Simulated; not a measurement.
**Charge state +2 of Mg_i (void) in SiC (F-43m)**

Wanted: the geometry of Mg_i (void) at charge +2 in SiC (F-43m), and the states that it brings. We take a cell of 54 host atoms with 1 Mg put in.

Calculated with an electronic-structure code; plane-wave PAW DFT, r2SCAN; relaxation and single points of a defect supercell at fixed charge in a uniform background.

**1. The starting structure**

The cell holds 55 atoms: 27 Si, 27 C and 1 Mg. Its edges and angles: a = 9.242 Å, b = 9.242 Å, c = 9.242 Å, α = 60.0°, β = 60.0°, γ = 60.0°. It derives from SiC (space group F-43m). Nearest the centre at fractional (0.250, 0.250, 0.917): Mg55 at 0.00 Å, Si25 at 1.89 Å, Si7 at 1.89 Å, Si19 at 1.89 Å, Si29 at 1.89 Å, C20 at 2.18 Å, C8 at 2.18 Å, C2 at 2.18 Å. The cell carries charge +2.

The host's dielectric constants go in as inputs: 7.06 for the electrons alone, 10.43 with the ions, computed on the host (DFPT, PBEsol, on the r2SCAN cell), and a cell off the functional's own equilibrium shifts the ionic part.

The cell's shortest repeat is 9.2 Å.

**2. Relaxing the atoms, r2SCAN**

Random displacements of about 0.05 Å break the site symmetry at the start, so that the relaxation can reach a distorted minimum if there is one. Forces are taken on a 2×2×2 shifted mesh. The cell holds 2 electrons fewer than the neutral one, with a uniform background that keeps it neutral on the whole.

File qp2.relax/input.yaml:

```yaml
crystal:
  lattice:
    - [0.0, 6.53488873, 6.53488873]
    - [6.53488873, 0.0, 6.53488873]
    - [6.53488873, 6.53488873, 0.0]
  atoms:
    - { symbol: Si, position: [0.0, 0.0, 0.0] }
    - { symbol: C, position: [0.08333333, 0.08333333, 0.08333333] }
    - { symbol: Si, position: [0.0, 0.0, 0.33333333] }
    - { symbol: C, position: [0.08333333, 0.08333333, 0.41666667] }
    - { symbol: Si, position: [0.0, 0.0, 0.66666667] }
    - { symbol: C, position: [0.08333333, 0.08333333, 0.75] }
    - { symbol: Si, position: [0.0, 0.33333333, 0.0] }
    - { symbol: C, position: [0.08333333, 0.41666667, 0.08333333] }
    - { symbol: Si, position: [0.0, 0.33333333, 0.33333333] }
    - { symbol: C, position: [0.08333333, 0.41666667, 0.41666667] }
    - { symbol: Si, position: [0.0, 0.33333333, 0.66666667] }
    - { symbol: C, position: [0.08333333, 0.41666667, 0.75] }
    - { symbol: Si, position: [0.0, 0.66666667, 0.0] }
    - { symbol: C, position: [0.08333333, 0.75, 0.08333333] }
    - { symbol: Si, position: [0.0, 0.66666667, 0.33333333] }
    - { symbol: C, position: [0.08333333, 0.75, 0.41666667] }
    - { symbol: Si, position: [0.0, 0.66666667, 0.66666667] }
    - { symbol: C, position: [0.08333333, 0.75, 0.75] }
    - { symbol: Si, position: [0.33333333, 0.0, 0.0] }
    - { symbol: C, position: [0.41666667, 0.08333333, 0.08333333] }
    - { symbol: Si, position: [0.33333333, 0.0, 0.33333333] }
    - { symbol: C, position: [0.41666667, 0.08333333, 0.41666667] }
    - { symbol: Si, position: [0.33333333, 0.0, 0.66666667] }
    - { symbol: C, position: [0.41666667, 0.08333333, 0.75] }
    - { symbol: Si, position: [0.33333333, 0.33333333, 0.0] }
    - { symbol: C, position: [0.41666667, 0.41666667, 0.08333333] }
    - { symbol: Si, position: [0.33333333, 0.33333333, 0.33333333] }
    - { symbol: C, position: [0.41666667, 0.41666667, 0.41666667] }
    - { symbol: Si, position: [0.33333333, 0.33333333, 0.66666667] }
    - { symbol: C, position: [0.41666667, 0.41666667, 0.75] }
    - { symbol: Si, position: [0.33333333, 0.66666667, 0.0] }
    - { symbol: C, position: [0.41666667, 0.75, 0.08333333] }
    - { symbol: Si, position: [0.33333333, 0.66666667, 0.33333333] }
    - { symbol: C, position: [0.41666667, 0.75, 0.41666667] }
    - { symbol: Si, position: [0.33333333, 0.66666667, 0.66666667] }
    - { symbol: C, position: [0.41666667, 0.75, 0.75] }
    - { symbol: Si, position: [0.66666667, 0.0, 0.0] }
    - { symbol: C, position: [0.75, 0.08333333, 0.08333333] }
    - { symbol: Si, position: [0.66666667, 0.0, 0.33333333] }
    - { symbol: C, position: [0.75, 0.08333333, 0.41666667] }
    - { symbol: Si, position: [0.66666667, 0.0, 0.66666667] }
    - { symbol: C, position: [0.75, 0.08333333, 0.75] }
    - { symbol: Si, position: [0.66666667, 0.33333333, 0.0] }
    - { symbol: C, position: [0.75, 0.41666667, 0.08333333] }
    - { symbol: Si, position: [0.66666667, 0.33333333, 0.33333333] }
    - { symbol: C, position: [0.75, 0.41666667, 0.41666667] }
    - { symbol: Si, position: [0.66666667, 0.33333333, 0.66666667] }
    - { symbol: C, position: [0.75, 0.41666667, 0.75] }
    - { symbol: Si, position: [0.66666667, 0.66666667, 0.0] }
    - { symbol: C, position: [0.75, 0.75, 0.08333333] }
    - { symbol: Si, position: [0.66666667, 0.66666667, 0.33333333] }
    - { symbol: C, position: [0.75, 0.75, 0.41666667] }
    - { symbol: Si, position: [0.66666667, 0.66666667, 0.66666667] }
    - { symbol: C, position: [0.75, 0.75, 0.75] }
    - { symbol: Mg, position: [0.25, 0.25, 0.916667] }
  host:
    repeats: [3, 3, 3]
    atoms:
      - { symbol: Si, position: [0.0, 0.0, 0.0] }
      - { symbol: C, position: [0.25, 0.25, 0.25] }
total_charge: 2
basis:
  ecutwfc: 500
  xc_grid: 2
hamiltonian:
  xc: r2scan
  pseudopotentials: { kind: paw, paw: { folder: soft_1 } }
kpoints:
  mp_grid: { grid: [2, 2, 2], shift: [0.5, 0.5, 0.5] }
scf:
  occupations: { method: fixed }
  max_iter: 80
output:
  forces: true
  charged_corrections:
    epsilon: 7.06
    static_epsilon: 10.43
    defect_position: [0.25, 0.25, 0.916667]
relax:
  f_tol: 0.02
  max_steps: 80
  random_displacement: { amplitude: 0.05, seed: 622 }
checkpoint:
  write: "../qp2.relax.run"
  compress: false
  write_wavefunctions: true
  write_every: 100000
```

The run is started by

```bash
> dft run input.yaml --threads 4 --pin off --max-ram 7536MiB --backend cpu --events-out ev --progress --plain --runs-dir out
```

Numbers of over 12 decimals in the logs are rounded to 6 here.

Log:

```text
[... repeated set-up lines and file paths are left out, and long positions are rounded to six places ...]
Engine: dft, aarch64-unknown-linux-gnu
Pseudopotentials: kind: paw
Pseudopotential: Si, paw, valence charge 4, recommended cutoff 500 eV (meta_gga), soft_1/Si.paw
Pseudopotential: C, paw, valence charge 4, recommended cutoff 500 eV (meta_gga), soft_1/C.paw
Pseudopotential: Mg, paw, valence charge 10, recommended cutoff 500 eV (meta_gga), soft_1/Mg.paw
Functional definition: r2SCAN
  parameter k0 = 0.174
  parameter k1 = 0.065
  parameter a1 = 4.9479
  exchange = r2scan_x(k0 = k0, k1 = k1, a1 = a1)
  correlation = r2scan_c
Crystal: 55 atoms, lattice volume = 558.142 Å³
Basis set: ecut = 500 eV, 14163 PW (Γ), exchange–correlation on 144×144×144 points (8 copies of the dense FFT grid, shifted against one another)
Bands: 167, of which v1, the nominal top of the filled ones, is band 112 counted from 1 (111 counted from 0)
Symmetry: 1 space group operations
k-points: 4 of 8 (time reversal used)
Non-local potential: Si, projectors of the file, l = 0: 2, l = 1: 2, l = 2: 1
Non-local potential: C, projectors of the file, l = 0: 2, l = 1: 2, l = 2: 1
Non-local potential: Mg, projectors of the file, l = 0: 3, l = 1: 2, l = 2: 1
PAW form: soft (Blöchl's): semilocal exchange-correlation on the pseudo side does not see the compensation charge
PAW frozen core: Si, regenerated for the run's functional (the file was generated under x = pbe(κ = 0.804, μ = 0.219515), c = pbe(β = 0.066725))
PAW frozen core: C, regenerated for the run's functional (the file was generated under x = pbe(κ = 0.804, μ = 0.219515), c = pbe(β = 0.066725))
PAW frozen core: Mg, regenerated for the run's functional (the file was generated under x = pbe(κ = 0.804, μ = 0.219515), c = pbe(β = 0.066725))
PAW one-centre angular grid: Si, 302 points (default); XC on 160 Gauss nodes
PAW one-centre angular grid: C, 302 points (default); XC on 219 of its mesh's 2255 points in the sphere
PAW one-centre angular grid: Mg, 302 points (default); XC on 224 Gauss nodes
Initial density: superposition of atomic densities (chi_scale 0.1, normalization cell, long waves kept (reshape's long-wave potential 0.20 eV rms))
Initial wavefunctions: pseudopotential atomic-orbital guess
Functional: x = r2scan, c = r2scan; τ floored in thin density (d = 2e-4 eV/Å³)
SCF iter   1: F=—  HF=-26032.203797 eV  |F-HF|=—  |Δ(HF+E_count)|=         —  Δρ=1.35e-1  dr2=1.30e2  dr2_τ=1.38e1  ethr=3.10e-3  ⟨swp⟩=5.0  Hψ=2350  notcnv=0  defer=196
preconditioner: auto → Resta (q_TF=auto, 2.343 Å⁻¹)  ε∞=3.9  [insulator: Δε(μ)=3.215 eV  Ē_g=13.545 eV  n_scr=112 (ndim 8)  ℏωp=23.1 eV  f_vac=0.000  ε∞_Penn≈3.9]
SCF iter   2: F=—  HF=-25999.200403 eV  |F-HF|=—  |Δ(HF+E_count)|=    3.30e1  Δρ=5.12e-2  dr2=1.54e1  dr2_τ=1.36e0  ethr=3.10e-3  ⟨swp⟩=3.2  Hψ=1448  notcnv=0  defer=206
SCF iter   3: F=—  HF=-25999.340663 eV  |F-HF|=—  |Δ(HF+E_count)|=   1.40e-1  Δρ=1.85e-2  dr2=1.34e0  dr2_τ=5.45e-2  ethr=3.10e-3  ⟨swp⟩=3.0  Hψ=972  notcnv=0  defer=202
SCF iter   4: F=—  HF=-25999.598961 eV  |F-HF|=—  |Δ(HF+E_count)|=   2.58e-1  Δρ=2.65e-3  dr2=3.00e-2  dr2_τ=3.70e-3  ethr=6.00e-4  ⟨swp⟩=3.0  Hψ=1084  notcnv=0  defer=208
SCF iter   5: F=—  HF=-25999.601983 eV  |F-HF|=—  |Δ(HF+E_count)|=   3.02e-3  Δρ=5.50e-4  dr2=1.31e-3  dr2_τ=1.06e-4  ethr=1.34e-5  ⟨swp⟩=2.5  Hψ=986  notcnv=0  defer=212
SCF iter   6: F=—  HF=-25999.602237 eV  |F-HF|=—  |Δ(HF+E_count)|=   2.54e-4  Δρ=1.59e-4  dr2=1.51e-4  dr2_τ=2.06e-5  ethr=5.86e-7  ⟨swp⟩=2.0  Hψ=927  notcnv=0  defer=212
SCF iter   7: F=-25999.602236 eV  HF=-25999.602237 eV  |F-HF|=1.12e-6  |Δ(HF+E_count)|=   2.81e-7  Δρ=3.57e-5  dr2=6.77e-6  dr2_τ=6.27e-7  ethr=4.46e-9  ⟨swp⟩=3.8  Hψ=2487  notcnv=0
SCF 1 converged in 7 iterations: F = -25999.602236 eV  dr2 = 6.77e-6
  greatest PAW one-centre occupation: 1.000 electrons in one spin orbital (limit 2), on the Mg atom at site 54 (counted from 0), in its partial waves of l = 1
relax step   1: F+E_penalty+E_count = -25999.60223592 eV  Δ(F+E_penalty+E_count) = +0.000e0 eV  max|allowed force component| = 1.027e1 eV/Å  Δτ_max = 0.0000 Å  (7 SCF iters, dr2 threshold 1.00e-5 eV, accepted)
[... the SCF cycles and remarks between the steps are left out from here to the last step ...]
relax step   2: F+E_penalty+E_count = -26006.26162427 eV  Δ(F+E_penalty+E_count) = -6.659e0 eV  max|allowed force component| = 3.372e0 eV/Å  Δτ_max = 0.1941 Å  (6 SCF iters, dr2 threshold 1.00e-4 eV, accepted)
relax step   3: F+E_penalty+E_count = -26007.39031002 eV  Δ(F+E_penalty+E_count) = -1.129e0 eV  max|allowed force component| = 2.476e-1 eV/Å  Δτ_max = 0.0932 Å  (5 SCF iters, dr2 threshold 1.00e-4 eV, accepted)
relax step   4: F+E_penalty+E_count = -26007.40655621 eV  Δ(F+E_penalty+E_count) = -1.625e-2 eV  max|allowed force component| = 4.451e-2 eV/Å  Δτ_max = 0.0109 Å  (5 SCF iters, dr2 threshold 3.83e-6 eV, accepted)
SCF iter   1: F=—  HF=-26007.407479 eV  |F-HF|=—  |Δ(HF+E_count)|=         —  Δρ=2.73e-4  dr2=4.61e-4  dr2_τ=3.34e-4  ethr=2.46e-6  ⟨swp⟩=5.0  Hψ=1324  notcnv=0  defer=212
SCF iter   2: F=—  HF=-26007.407491 eV  |F-HF|=—  |Δ(HF+E_count)|=   1.15e-5  Δρ=1.49e-4  dr2=1.12e-4  dr2_τ=1.34e-6  ethr=2.06e-7  ⟨swp⟩=2.8  Hψ=1130  notcnv=0  defer=212
SCF iter   3: F=—  HF=-26007.407486 eV  |F-HF|=—  |Δ(HF+E_count)|=   4.53e-6  Δρ=2.19e-5  dr2=1.78e-6  dr2_τ=1.70e-7  ethr=5.01e-8  ⟨swp⟩=2.0  Hψ=923  notcnv=0  defer=204
SCF iter   4: F=—  HF=-26007.407256 eV  |F-HF|=—  |Δ(HF+E_count)|=   2.30e-4  Δρ=6.18e-6  dr2=1.71e-7  dr2_τ=1.94e-8  ethr=7.96e-10  ⟨swp⟩=2.0  Hψ=923  notcnv=0  defer=197
SCF iter   5: F=-26007.407256 eV  HF=-26007.407256 eV  |F-HF|=3.17e-9  |Δ(HF+E_count)|=   5.87e-8  Δρ=1.45e-6  dr2=1.32e-8  dr2_τ=2.04e-9  ethr=4.46e-11  ⟨swp⟩=5.0  Hψ=2065  notcnv=0
SCF 5 converged in 5 iterations: F = -26007.407256 eV  dr2 = 1.32e-8
relax step   5: F+E_penalty+E_count = -26007.40725602 eV  Δ(F+E_penalty+E_count) = -6.998e-4 eV  max|allowed force component| = 6.278e-3 eV/Å  Δτ_max = 0.0045 Å  (5 SCF iters, accepted)
NSCF: frozen V_eff on 4 k-points
the band table was solved once a step of the walk had ended and its energy, with any forces and stress, was formed, with the checks that follow a solve (3952 applications of the Hamiltonian). They found nothing against the state; [...]
iter 1 solved again at ethr=5.89e-12 eV; its pass at ethr=3.10e-3 eV (dr2=1.32e-8 eV) is discarded
SCF iter   1: F=—  HF=-26007.407256 eV  |F-HF|=—  |Δ(HF+E_count)|=         —  Δρ=1.45e-6  dr2=1.32e-8  dr2_τ=2.03e-9  ethr=5.89e-12  ⟨swp⟩=1.0  Hψ=1868  notcnv=0
SCF iter   2: F=-26007.407256 eV  HF=-26007.407256 eV  |F-HF|=1.19e-9  |Δ(HF+E_count)|=  6.80e-10  Δρ=6.92e-7  dr2=2.45e-9  dr2_τ=1.38e-10  ethr=5.89e-12  ⟨swp⟩=3.0  Hψ=1550  notcnv=0
SCF 6 converged in 2 iterations: F = -26007.407256 eV  dr2 = 2.45e-9
NSCF: frozen V_eff on 4 k-points
the band table was solved once a step of the walk had ended and its energy, with any forces and stress, was formed, with the checks that follow a solve (2506 applications of the Hamiltonian). They found nothing against the state; [...]
SCF converged after 2 iterations
Free energy (F): -26007.407256 eV
Harris-Foulkes:  -26007.407256 eV  (|F-HF|=1.19e-9)
Internal energy: -26007.407256 eV  (E = F + TS)
E sigma→0 (E₀):  -26007.407256 eV
Fermi energy:    9.583541 eV
--- Per-component energies (eV) ---
  E_band       = 407.099932
  E_kinetic    = 3669.891994
  E_local      = -4594.316569  (includes V_loc(G=0)·N_el)
  E_nonlocal   = 1379.489967
  E_hartree    = 1652.989290
  E_xc         = -2751.556855
  E_vxc        = -3199.129865  (∫ρ·V_xc dr)
  E_paw        = -17038.197928  (= ΣΔE_a)
  E_vpaw       = -303.719802  (= ΣTr[D̂ρ^β])
  E_aug_tail   = 0.000369  (compensation charges beyond the density's cutoff)
  E_vtau       = 148.905352  (kinetic-family band-sum trace: ∫τ·v_τ [+ j·A + Jᵃ·Aᵃ] dr)
  E_ewald      = -8322.948727
  E_core_change = -2.758797  (= ΣΔE_core)
  E_smearing   = -0.000000  (= −TS)
  E_closure    = -0.000000  (closes the sum)
  E_deformation_potential = 37.026539  (in the stress; not in F)
  Σ components = -26007.407256   (vs F -26007.407256, Δ=0.00e0)
--- Forces (eV/Å), atoms counted from 1 ---
  atom   1  Si    -0.00167817    -0.00106179    -0.00368739
  atom   2  C      0.00145987     0.00060846     0.00282940
  [... 4 atoms left out ...]
  atom   7  Si    -0.00159095    -0.00566101    -0.00314670
  atom   8  C     -0.00010052     0.00294384     0.00190869
  [... 10 atoms left out ...]
  atom  19  Si    -0.00395439    -0.00267522     0.00138671
  atom  20  C      0.00039265    -0.00099636     0.00209235
  [... 3 atoms left out ...]
  atom  24  C      0.00488276     0.00029679     0.00166733
  atom  25  Si     0.00128117     0.00372992     0.00216108
  [... 3 atoms left out ...]
  atom  29  Si    -0.00406107    -0.00255904    -0.00622849
  atom  30  C      0.00321708     0.00202233     0.00115742
  [... 24 atoms left out ...]
  atom  55  Mg    -0.00317471    -0.00276203    -0.00168008
  max |Σ_I F_I| component: 3.09e-3 eV/Å
--- Charged-cell corrections in eV (Makov–Payne, q = +2.000 e, ε = 10.430) ---
  F (periodic)     = -26007.407256  (uncorrected; the corrections below are reported, never added to it)
  E_corr1          = +0.968625  (monopole, q²α_M/2εL)
  F Makov-Payne    = -26006.438631  (F + E_corr1; no measured alignment; for a localised charge, not one spread in a band: unchecked)
  no potential alignment in this run, which stands beside a crystal: run the host's input off dft write-host-input, and read the two finished runs by dft place-levels (neither reads a slab, a wire or a sheet, whose cell leaves a vacuum)
--- Band table (eV) ---
  k-point 0: bands = ["-68.1126", "-33.2625", "-33.2611", "-33.2610", [... 159 left out ...] "18.1425", "18.5828", "18.5828", "18.6601"]
  k-point 1: bands = ["-68.1126", "-33.2625", "-33.2611", "-33.2610", [... 159 left out ...] "18.2064", "18.2980", "18.3714", "18.4286"]
  [... further k-points left out ...]
--- Relaxed structure (5 steps of the walk, 5 accepted, 0 SCFs on fresh bases) ---
  F+E_penalty+E_count = -26007.40725602 eV   max|allowed force component| = 6.278e-3 eV/Å
  atoms:
    - { symbol: Si, position: [-0.000889, -0.000794, -0.001167] }
    - { symbol: C, position: [0.083142, 0.083207, 0.083078] }
    [... 4 atoms left out ...]
    - { symbol: Si, position: [-0.032375, 0.343581, 0.010622] }
    - { symbol: C, position: [0.083154, 0.416072, 0.083068] }
    [... 10 atoms left out ...]
    - { symbol: Si, position: [0.343485, -0.032350, 0.010661] }
    - { symbol: C, position: [0.415966, 0.083240, 0.083095] }
    [... 3 atoms left out ...]
    - { symbol: C, position: [0.415979, 0.083210, 0.750240] }
    - { symbol: Si, position: [0.343557, 0.343685, 0.010676] }
    [... 3 atoms left out ...]
    - { symbol: Si, position: [0.343546, 0.343637, 0.634660] }
    - { symbol: C, position: [0.415990, 0.416072, 0.750239] }
    [... 24 atoms left out ...]
    - { symbol: Mg, position: [0.249625, 0.249646, 0.916661] }
```

Wall time 2.4 min (4 threads of Arm Neoverse V1, shared host); peak memory 2.8 GiB; 9.3 min of CPU time.

The steps of the relaxation:

```
step  energy less that of the first step (eV)  largest force component (eV/Å)
   1                                   0.0000                         10.2713
   2                                  -6.6594                          3.3719
   3                                  -7.7881                          0.2476
   4                                  -7.8043                          0.0445
   5                                  -7.8050                          0.0063
```

The atoms that moved most (Å, from the sites as typed, ahead of the random displacement, the mean shift of all atoms taken out):

```
atom      dx      dy      dz  length
Si25   0.140   0.139   0.140   0.242
Si29  -0.139  -0.140   0.139   0.241
Si19  -0.139   0.139  -0.140   0.241
 Si7   0.139  -0.139  -0.139   0.241
 C26   0.060   0.060   0.060   0.105
 C28  -0.060  -0.060   0.060   0.104
 C32  -0.060   0.060  -0.060   0.104
 C44   0.060  -0.060  -0.060   0.104
```

The largest force component ends at 0.0063 eV/Å, within the tolerance of 0.02 eV/Å. The energy fell by 7.81 eV, counted from the randomly displaced start.

Neighbours of Mg55 at the end:

```
atom  distance (Å)
Si25         2.128
Si19         2.128
 Si7         2.128
Si29         2.128
 C20         2.175
 C30         2.175
  C8         2.175
 C24         2.175
 C12         2.176
  C2         2.176
```

[end of part 1 of 2]

[Logs are printed without paths, hosts, clocks, repeated set-up lines and the standing remarks that a program may print on its own settings, such as how far it seeks lower states.]

[Hosts, paths, dates, database ids (printed as entryN), source tags and the programs' standing remarks are cut or masked in the printed files.]

[A defect's name tells the site on which it was built; relaxed atoms can leave that site.]

[For some hosts the program warned that the k-mesh of the response run may be too coarse for force constants and the static dielectric constant; such warnings are not shown here.]
